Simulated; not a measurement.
## The vacancy V_O (F centre) in SiO2 (P3_121) at charge 0

Wanted: the geometry of V_O (F centre) at charge 0 in SiO2 (P3_121), and the states that it brings. We take a cell of 72 host atoms with 1 O taken out.

Program: an electronic-structure code. Level of theory: plane-wave PAW DFT, PBE; relaxation and single points of a defect supercell. Results are calculated unless marked as measured.

**1. The structure**

The cell holds 71 atoms: 24 Si and 47 O. Cell: a = 10.042 Å, b = 10.042 Å, c = 11.019 Å, α = 90.0°, β = 90.0°, γ = 120.0°. It derives from SiO2 (space group P3_121). Nearest the centre at fractional (0.293, 0.421, 0.564): Si12 at 1.63 Å, Si27 at 1.63 Å, O6 at 2.63 Å, O31 at 2.65 Å, O30 at 2.65 Å, O13 at 2.65 Å, O7 at 2.68 Å, O17 at 2.68 Å.

Structure file:

```xyz
71
Lattice="10.0421 0.0000 0.0000 -5.0210 8.6967 0.0000 0.0000 0.0000 11.0190" Properties=species:S:1:pos:R:3 pbc="T T T"
Si    2.3930    0.0000    1.8365
Si   -1.1965    2.0724    3.6730
Si    1.3140    2.2760    0.0000
O     1.4394    1.1116    1.1312
O     3.3386    0.6908    2.9677
O     2.7535    2.5460    4.8042
O     0.2430    1.8024    4.3783
O    -1.0711    3.2367    2.5418
O     0.8281    3.6576    0.7053
Si    2.3930    0.0000    7.3460
Si   -1.1965    2.0724    9.1825
Si    1.3140    2.2760    5.5095
O     1.4394    1.1116    6.6407
O     3.3386    0.6908    8.4772
O     2.7535    2.5460   10.3136
O     0.2430    1.8024    9.8878
O    -1.0711    3.2367    8.0513
Si   -0.1176    4.3483    1.8365
Si   -3.7070    6.4207    3.6730
Si   -1.1965    6.6243    0.0000
O    -1.0711    5.4599    1.1312
O     0.8281    5.0391    2.9677
O     0.2430    6.8943    4.8042
O    -2.2676    6.1507    4.3783
O    -3.5816    7.5851    2.5418
O    -1.6824    8.0059    0.7053
Si   -0.1176    4.3483    7.3460
Si   -3.7070    6.4207    9.1825
Si   -1.1965    6.6243    5.5095
O    -1.0711    5.4599    6.6407
O     0.8281    5.0391    8.4772
O     0.2430    6.8943   10.3136
O    -2.2676    6.1507    9.8878
O    -3.5816    7.5851    8.0513
O    -1.6824    8.0059    6.2148
Si    7.4140    0.0000    1.8365
Si    3.8245    2.0724    3.6730
Si    6.3351    2.2760    0.0000
O     6.4605    1.1116    1.1312
O     8.3597    0.6908    2.9677
O     7.7745    2.5460    4.8042
O     5.2640    1.8024    4.3783
O     3.9499    3.2367    2.5418
O     5.8492    3.6576    0.7053
Si    7.4140    0.0000    7.3460
Si    3.8245    2.0724    9.1825
Si    6.3351    2.2760    5.5095
O     6.4605    1.1116    6.6407
O     8.3597    0.6908    8.4772
O     7.7745    2.5460   10.3136
O     5.2640    1.8024    9.8878
O     3.9499    3.2367    8.0513
O     5.8492    3.6576    6.2148
Si    4.9035    4.3483    1.8365
Si    1.3140    6.4207    3.6730
Si    3.8245    6.6243    0.0000
O     3.9499    5.4599    1.1312
O     5.8492    5.0391    2.9677
O     5.2640    6.8943    4.8042
O     2.7535    6.1507    4.3783
O     1.4394    7.5851    2.5418
O     3.3386    8.0059    0.7053
Si    4.9035    4.3483    7.3460
Si    1.3140    6.4207    9.1825
Si    3.8245    6.6243    5.5095
O     3.9499    5.4599    6.6407
O     5.8492    5.0391    8.4772
O     5.2640    6.8943   10.3136
O     2.7535    6.1507    9.8878
O     1.4394    7.5851    8.0513
O     3.3386    8.0059    6.2148
```

Screening for the image-charge correction: ε∞ = (2.43, 2.43, 2.45), ε0 = (4.56, 4.56, 4.79), from a response run on this crystal (DFPT, PBE) at that run's own cell.

The cell's shortest repeat is 10.0 Å.

**2. Relaxing the atoms, PBE**

Each atom starts 0.05 Å or so off its site in a random direction. Forces are taken at the zone centre alone.

Contents of q0.relax_smeared/input.yaml:

```yaml
crystal:
  lattice:
    - [5.02102743, 0.0, 0.0]
    - [-2.51051371, 4.3483373, 0.0]
    - [0.0, 0.0, 5.50947604]
  atoms:
    - { symbol: Si, position: [0.47658733, 0.0, 0.33333333] }
    - { symbol: Si, position: [0.0, 0.47658733, 0.66666667] }
    - { symbol: Si, position: [0.52341267, 0.52341267, 0.0] }
    - { symbol: O, position: [0.41449772, 0.25563541, 0.20531606] }
    - { symbol: O, position: [0.74436459, 0.15886231, 0.53864939] }
    - { symbol: O, position: [0.84113769, 0.58550228, 0.87198273] }
    - { symbol: O, position: [0.25563541, 0.41449772, 0.79468394] }
    - { symbol: O, position: [0.15886231, 0.74436459, 0.46135061] }
    - { symbol: O, position: [0.58550228, 0.84113769, 0.12801727] }
  supercell: [2, 2, 2]
  defects: [{ vacancy: 17 }]
basis:
  ecutwfc: 420
  xc_grid: 2
hamiltonian:
  xc: pbe
kpoints:
  mp_grid: { grid: [1, 1, 1] }
scf:
  occupations: { method: fermi_dirac, width: 0.01 }
  max_iter: 80
output:
  forces: true
  charged_corrections: { epsilon: [2.43, 2.43, 2.45], static_epsilon: [4.56, 4.56, 4.79] }
relax:
  f_tol: 0.01
  max_steps: 80
  random_displacement: { amplitude: 0.05, seed: 7 }
checkpoint:
  write: "../q0.relax_smeared.run"
  compress: false
  write_wavefunctions: true
  write_every: 100000
```

The run is started by

```
> dft run input.yaml --threads 4 --pin off --max-ram 7536MiB --backend cpu --events-out ev --progress --plain --runs-dir out
```

Numbers of over 12 decimals in the logs are rounded to 6 here.

The program printed:

```text
[... repeated set-up lines and file paths are left out, and long positions are rounded to six places ...]
Engine: dft, x86_64-unknown-linux-gnu
Pseudopotentials: kind: paw
Pseudopotential: Si, paw, valence charge 4, recommended cutoff 420 eV (normal), Si.paw
Pseudopotential: O, paw, valence charge 6, recommended cutoff 420 eV (normal), O.paw
Functional definition: PBE
  parameter kappa = 0.804
  parameter beta = 0.066725
  exchange = pbe_x(kappa = kappa, mu = beta*pi^2/3)
  correlation = pbe_c(beta = beta)
Crystal: 71 atoms, lattice volume = 962.312 Å³
Basis set: ecut = 420 eV, 18793 PW (Γ), exchange–correlation on 144×144×150 points (8 copies of the dense FFT grid, shifted against one another)
Bands: 260, of which v1, the nominal top of the filled ones, is band 189 counted from 1 (188 counted from 0)
Symmetry: 1 space group operations
k-points: 1
Non-local potential: Si, projectors of the file, l = 0: 2, l = 1: 2, l = 2: 2
Non-local potential: O, projectors of the file, l = 0: 2, l = 1: 2, l = 2: 1
PAW form: soft (Blöchl's): semilocal exchange-correlation on the pseudo side does not see the compensation charge
PAW one-centre angular grid: Si, 110 points (default); XC on 64 Gauss nodes
PAW one-centre angular grid: O, 110 points (default); XC on 64 Gauss nodes
Initial density: superposition of atomic densities (neutral atoms: chi_scale 0, normalization atom), corrected by the library's trained network
Initial wavefunctions: pseudopotential atomic-orbital guess
Functional: x = pbe(κ = 0.804, μ = 0.219515), c = pbe(β = 0.066725)
SCF iter   1: F=—  HF=-42004.019385 eV  |F-HF|=—  |Δ(HF+E_count)|=         —  Δρ=1.96e-3  dr2=4.61e-2  ethr=1.77e-3  ⟨swp⟩=6.0  Hψ=1255  notcnv=0  defer=44
preconditioner: auto → Resta (q_TF=auto, 2.335 Å⁻¹)  ε∞=3.0  [insulator: Δε(μ)=3.723 eV  Ē_g=16.440 eV  σ=0.010 eV  W_gap=1.00  n_scr=212 (ndim 8)  ℏωp=23.3 eV  f_vac=0.147  D(μ)=0.00/eV (n_scr^D=0)  ε∞_Penn≈3.0]
SCF iter   2: F=—  HF=-42004.025265 eV  |F-HF|=—  |Δ(HF+E_count)|=   5.88e-3  Δρ=8.82e-4  dr2=9.76e-3  ethr=1.22e-5  ⟨swp⟩=3.0  Hψ=452  notcnv=0  defer=64
SCF iter   3: F=—  HF=-42004.028294 eV  |F-HF|=—  |Δ(HF+E_count)|=   3.03e-3  Δρ=3.57e-4  dr2=2.13e-3  ethr=2.58e-6  ⟨swp⟩=2.0  Hψ=344  notcnv=0  defer=64
SCF iter   4: F=—  HF=-42004.027966 eV  |F-HF|=—  |Δ(HF+E_count)|=   3.28e-4  Δρ=1.23e-4  dr2=1.71e-4  ethr=5.64e-7  ⟨swp⟩=2.0  Hψ=345  notcnv=0  defer=64
SCF iter   5: F=—  HF=-42004.028042 eV  |F-HF|=—  |Δ(HF+E_count)|=   7.62e-5  Δρ=6.70e-5  dr2=3.33e-5  ethr=4.52e-8  ⟨swp⟩=2.0  Hψ=408  notcnv=0  defer=64
SCF iter   6: F=—  HF=-42004.028042 eV  |F-HF|=—  |Δ(HF+E_count)|=   3.72e-7  Δρ=1.90e-5  dr2=2.97e-6  ethr=8.81e-9  ⟨swp⟩=2.0  Hψ=378  notcnv=0  defer=64
SCF iter   7: F=-42004.028044 eV  HF=-42004.028044 eV  |F-HF|=2.58e-7  |Δ(HF+E_count)|=   1.82e-6  Δρ=4.72e-6  dr2=2.66e-7  ethr=6.61e-10  ⟨swp⟩=4.0  Hψ=770  notcnv=0
SCF 1 converged in 7 iterations: F = -42004.028044 eV  dr2 = 2.66e-7
  greatest PAW one-centre occupation: 0.865 electrons in one spin orbital (limit 2), on the O atom at site 29 (counted from 0), in its partial waves of l = 0
relax step   1: F+E_penalty+E_count = -42004.02804438 eV  Δ(F+E_penalty+E_count) = +0.000e0 eV  max|allowed force component| = 3.448e0 eV/Å  Δτ_max = 0.0000 Å  (7 SCF iters, dr2 threshold 2.50e-6 eV, accepted)
[... the SCF cycles and remarks between the steps are left out from here to the last step ...]
relax step   2: F+E_penalty+E_count = -42006.13442521 eV  Δ(F+E_penalty+E_count) = -2.106e0 eV  max|allowed force component| = 1.966e0 eV/Å  Δτ_max = 0.1955 Å  (6 SCF iters, dr2 threshold 1.00e-4 eV, accepted)
relax step   3: F+E_penalty+E_count = -42007.33234792 eV  Δ(F+E_penalty+E_count) = -1.198e0 eV  max|allowed force component| = 5.864e-1 eV/Å  Δτ_max = 0.2000 Å  (6 SCF iters, dr2 threshold 1.00e-4 eV, accepted)
relax step   4: F+E_penalty+E_count = -42007.52995089 eV  Δ(F+E_penalty+E_count) = -1.976e-1 eV  max|allowed force component| = 4.682e-1 eV/Å  Δτ_max = 0.2000 Å  (6 SCF iters, dr2 threshold 3.06e-5 eV, accepted)
relax step   5: F+E_penalty+E_count = -42007.58595160 eV  Δ(F+E_penalty+E_count) = -5.600e-2 eV  max|allowed force component| = 1.119e-1 eV/Å  Δτ_max = 0.1188 Å  (6 SCF iters, dr2 threshold 1.95e-5 eV, accepted)
relax step   6: F+E_penalty+E_count = -42007.59032653 eV  Δ(F+E_penalty+E_count) = -4.375e-3 eV  max|allowed force component| = 5.345e-2 eV/Å  Δτ_max = 0.0618 Å  (7 SCF iters, dr2 threshold 7.82e-7 eV, accepted)
relax step   7: F+E_penalty+E_count = -42007.59106786 eV  Δ(F+E_penalty+E_count) = -7.413e-4 eV  max|allowed force component| = 1.844e-2 eV/Å  Δτ_max = 0.0198 Å  (7 SCF iters, dr2 threshold 1.79e-7 eV, accepted)
SCF iter   1: F=—  HF=-42007.592085 eV  |F-HF|=—  |Δ(HF+E_count)|=         —  Δρ=4.38e-4  dr2=1.16e-3  ethr=3.15e-6  ⟨swp⟩=5.0  Hψ=723  notcnv=0  defer=67
SCF iter   2: F=—  HF=-42007.591871 eV  |F-HF|=—  |Δ(HF+E_count)|=   2.14e-4  Δρ=2.37e-4  dr2=3.34e-4  ethr=3.06e-7  ⟨swp⟩=1.0  Hψ=299  notcnv=0  defer=67
SCF iter   3: F=—  HF=-42007.591803 eV  |F-HF|=—  |Δ(HF+E_count)|=   6.80e-5  Δρ=3.88e-5  dr2=8.23e-6  ethr=8.83e-8  ⟨swp⟩=2.0  Hψ=345  notcnv=0  defer=67
SCF iter   4: F=—  HF=-42007.591174 eV  |F-HF|=—  |Δ(HF+E_count)|=   6.29e-4  Δρ=1.88e-5  dr2=2.32e-6  ethr=2.18e-9  ⟨swp⟩=2.0  Hψ=382  notcnv=0  defer=67
SCF iter   5: F=-42007.591174 eV  HF=-42007.591174 eV  |F-HF|=1.23e-8  |Δ(HF+E_count)|=   1.27e-7  Δρ=3.71e-6  dr2=9.94e-8  ethr=2.65e-11  ⟨swp⟩=3.0  Hψ=1005  notcnv=0
SCF 8 converged in 5 iterations: F = -42007.591174 eV  dr2 = 9.94e-8
relax step   8: F+E_penalty+E_count = -42007.59117364 eV  Δ(F+E_penalty+E_count) = -1.058e-4 eV  max|allowed force component| = 4.739e-3 eV/Å  Δτ_max = 0.0089 Å  (5 SCF iters, accepted)
NSCF: frozen V_eff on 1 k-points
the band table was solved once a step of the walk had ended and its energy, with any forces and stress, was formed, with the checks that follow a solve (1201 applications of the Hamiltonian). They found nothing against the state; [...]
SCF converged after 5 iterations
Free energy (F): -42007.591174 eV
Harris-Foulkes:  -42007.591174 eV  (|F-HF|=1.23e-8)
Internal energy: -42007.591174 eV  (E = F + TS)
E sigma→0 (E₀):  -42007.591174 eV
Fermi energy:    5.000498 eV
--- Per-component energies (eV) ---
  E_band       = -1816.738151
  E_kinetic    = 9448.996000
  E_local      = -24239.328090  (includes V_loc(G=0)·N_el)
  E_nonlocal   = 2827.137090
  E_hartree    = 8762.667578
  E_xc         = -4817.629682
  E_vxc        = -5581.976369  (∫ρ·V_xc dr)
  E_paw        = -19786.719078  (= ΣΔE_a)
  E_vpaw       = -1797.027582  (= ΣTr[D̂ρ^β])
  E_aug_tail   = 0.121932  (compensation charges beyond the density's cutoff)
  E_ewald      = -14202.836924
  E_smearing   = -0.000000  (= −TS)
  E_closure    = -0.000000  (closes the sum)
  Σ components = -42007.591174   (vs F -42007.591174, Δ=0.00e0)
--- Forces (eV/Å), atoms counted from 1 ---
  atom   1  Si     0.00105207    -0.00058788    -0.00053215
  atom   2  Si    -0.00396907    -0.00018344    -0.00062389
  [... 3 atoms left out ...]
  atom   6  O     -0.00153346     0.00123334     0.00181612
  atom   7  O      0.00280494     0.00064863     0.00392255
  [... 4 atoms left out ...]
  atom  12  Si     0.00147869    -0.00009268    -0.00317783
  atom  13  O     -0.00235139     0.00269857     0.00008685
  [... 3 atoms left out ...]
  atom  17  O      0.00114186    -0.00060897    -0.00131424
  [... 4 atoms left out ...]
  atom  22  O     -0.00004497    -0.00046219     0.00021741
  atom  23  O      0.00005468    -0.00049344    -0.00005007
  [... 3 atoms left out ...]
  atom  27  Si    -0.00285276     0.00060796     0.00382863
  [... 2 atoms left out ...]
  atom  30  O      0.00210738    -0.00145104     0.00036303
  atom  31  O     -0.00044789    -0.00303061    -0.00473844
  [... 40 atoms left out ...]
  max |Σ_I F_I| component: 7.06e-5 eV/Å
--- Band table (eV) ---
  k-point 0: bands = ["-17.2747", "-16.8714", "-16.8613", "-16.8340", [... 252 left out ...] "13.4020", "13.4798", "13.5124", "13.5403"]
--- Relaxed structure (8 steps of the walk, 8 accepted, 0 SCFs on fresh bases) ---
  F+E_penalty+E_count = -42007.59117364 eV   max|allowed force component| = 4.739e-3 eV/Å
  atoms:
    - { symbol: Si, position: [0.238195, -0.005711, 0.167089] }
    - { symbol: Si, position: [-0.004962, 0.241194, 0.336969] }
    [... 3 atoms left out ...]
    - { symbol: O, position: [0.407813, 0.320925, 0.430501] }
    - { symbol: O, position: [0.110743, 0.219309, 0.426406] }
    [... 4 atoms left out ...]
    - { symbol: Si, position: [0.258461, 0.277661, 0.517879] }
    - { symbol: O, position: [0.225556, 0.128026, 0.599866] }
    [... 3 atoms left out ...]
    - { symbol: O, position: [0.085496, 0.364192, 0.722602] }
    [... 4 atoms left out ...]
    - { symbol: O, position: [0.382114, 0.589119, 0.265862] }
    - { symbol: O, position: [0.424773, 0.807884, 0.426195] }
    [... 3 atoms left out ...]
    - { symbol: Si, position: [0.248515, 0.470145, 0.650239] }
    [... 2 atoms left out ...]
    - { symbol: O, position: [0.223896, 0.595101, 0.572582] }
    - { symbol: O, position: [0.382604, 0.565340, 0.752942] }
    [... 40 atoms left out ...]
```

Wall time 27 s (4 threads of Intel Xeon Platinum 8559C (Emerald Rapids), shared host); peak memory 1.1 GiB; 89 s of CPU time.

Relaxation path:

| step | energy less that of the first step (eV) | largest force component (eV/Å) |
| --- | --- | --- |
| 1 | 0.0000 | 3.4475 |
| 2 | -2.1064 | 1.9661 |
| 3 | -3.3043 | 0.5864 |
| 4 | -3.5019 | 0.4682 |
| 5 | -3.5579 | 0.1119 |
| 6 | -3.5623 | 0.0534 |
| 7 | -3.5630 | 0.0184 |
| 8 | -3.5631 | 0.0047 |

The atoms that moved most (Å, from the sites as typed, ahead of the random displacement, the mean shift of all atoms taken out):

| atom | dx | dy | dz | length |
| --- | --- | --- | --- | --- |
| O30 | 0.329 | -0.281 | -0.331 | 0.545 |
| O7 | -0.234 | 0.109 | 0.321 | 0.412 |
| Si27 | 0.250 | -0.256 | -0.181 | 0.401 |
| O42 | -0.323 | 0.013 | 0.229 | 0.396 |
| O6 | -0.272 | 0.249 | -0.060 | 0.373 |
| O41 | -0.285 | -0.034 | -0.205 | 0.353 |
| O35 | 0.013 | -0.271 | 0.175 | 0.323 |
| O31 | 0.173 | -0.119 | -0.180 | 0.277 |

The largest force component ends at 0.0047 eV/Å, within the tolerance of 0.01 eV/Å. The energy fell by 3.56 eV, counted from the randomly displaced start.

The atoms nearest to the centre after the run:

| atom | distance (Å) |
| --- | --- |
| Si27 | 1.253 |
| Si12 | 1.394 |
| O30 | 2.184 |
| O6 | 2.378 |
| O31 | 2.439 |
| O7 | 2.456 |
| O17 | 2.555 |
| O13 | 2.694 |

Among the atoms that came to bonding distance: Si12–Si27 2.46 Å (from 3.12).

(Part 1 of 2 ends here.)

[Logs are printed without paths, hosts, clocks, repeated set-up lines and the standing remarks that a program may print on its own settings, such as how far it seeks lower states.]

[Hosts, paths, dates, database ids (printed as entryN), source tags and the programs' standing remarks are cut or masked in the printed files.]

[A defect's name tells the site on which it was built; relaxed atoms can leave that site.]

[For some hosts the program warned that the k-mesh of the response run may be too coarse for force constants and the static dielectric constant; such warnings are not shown here.]
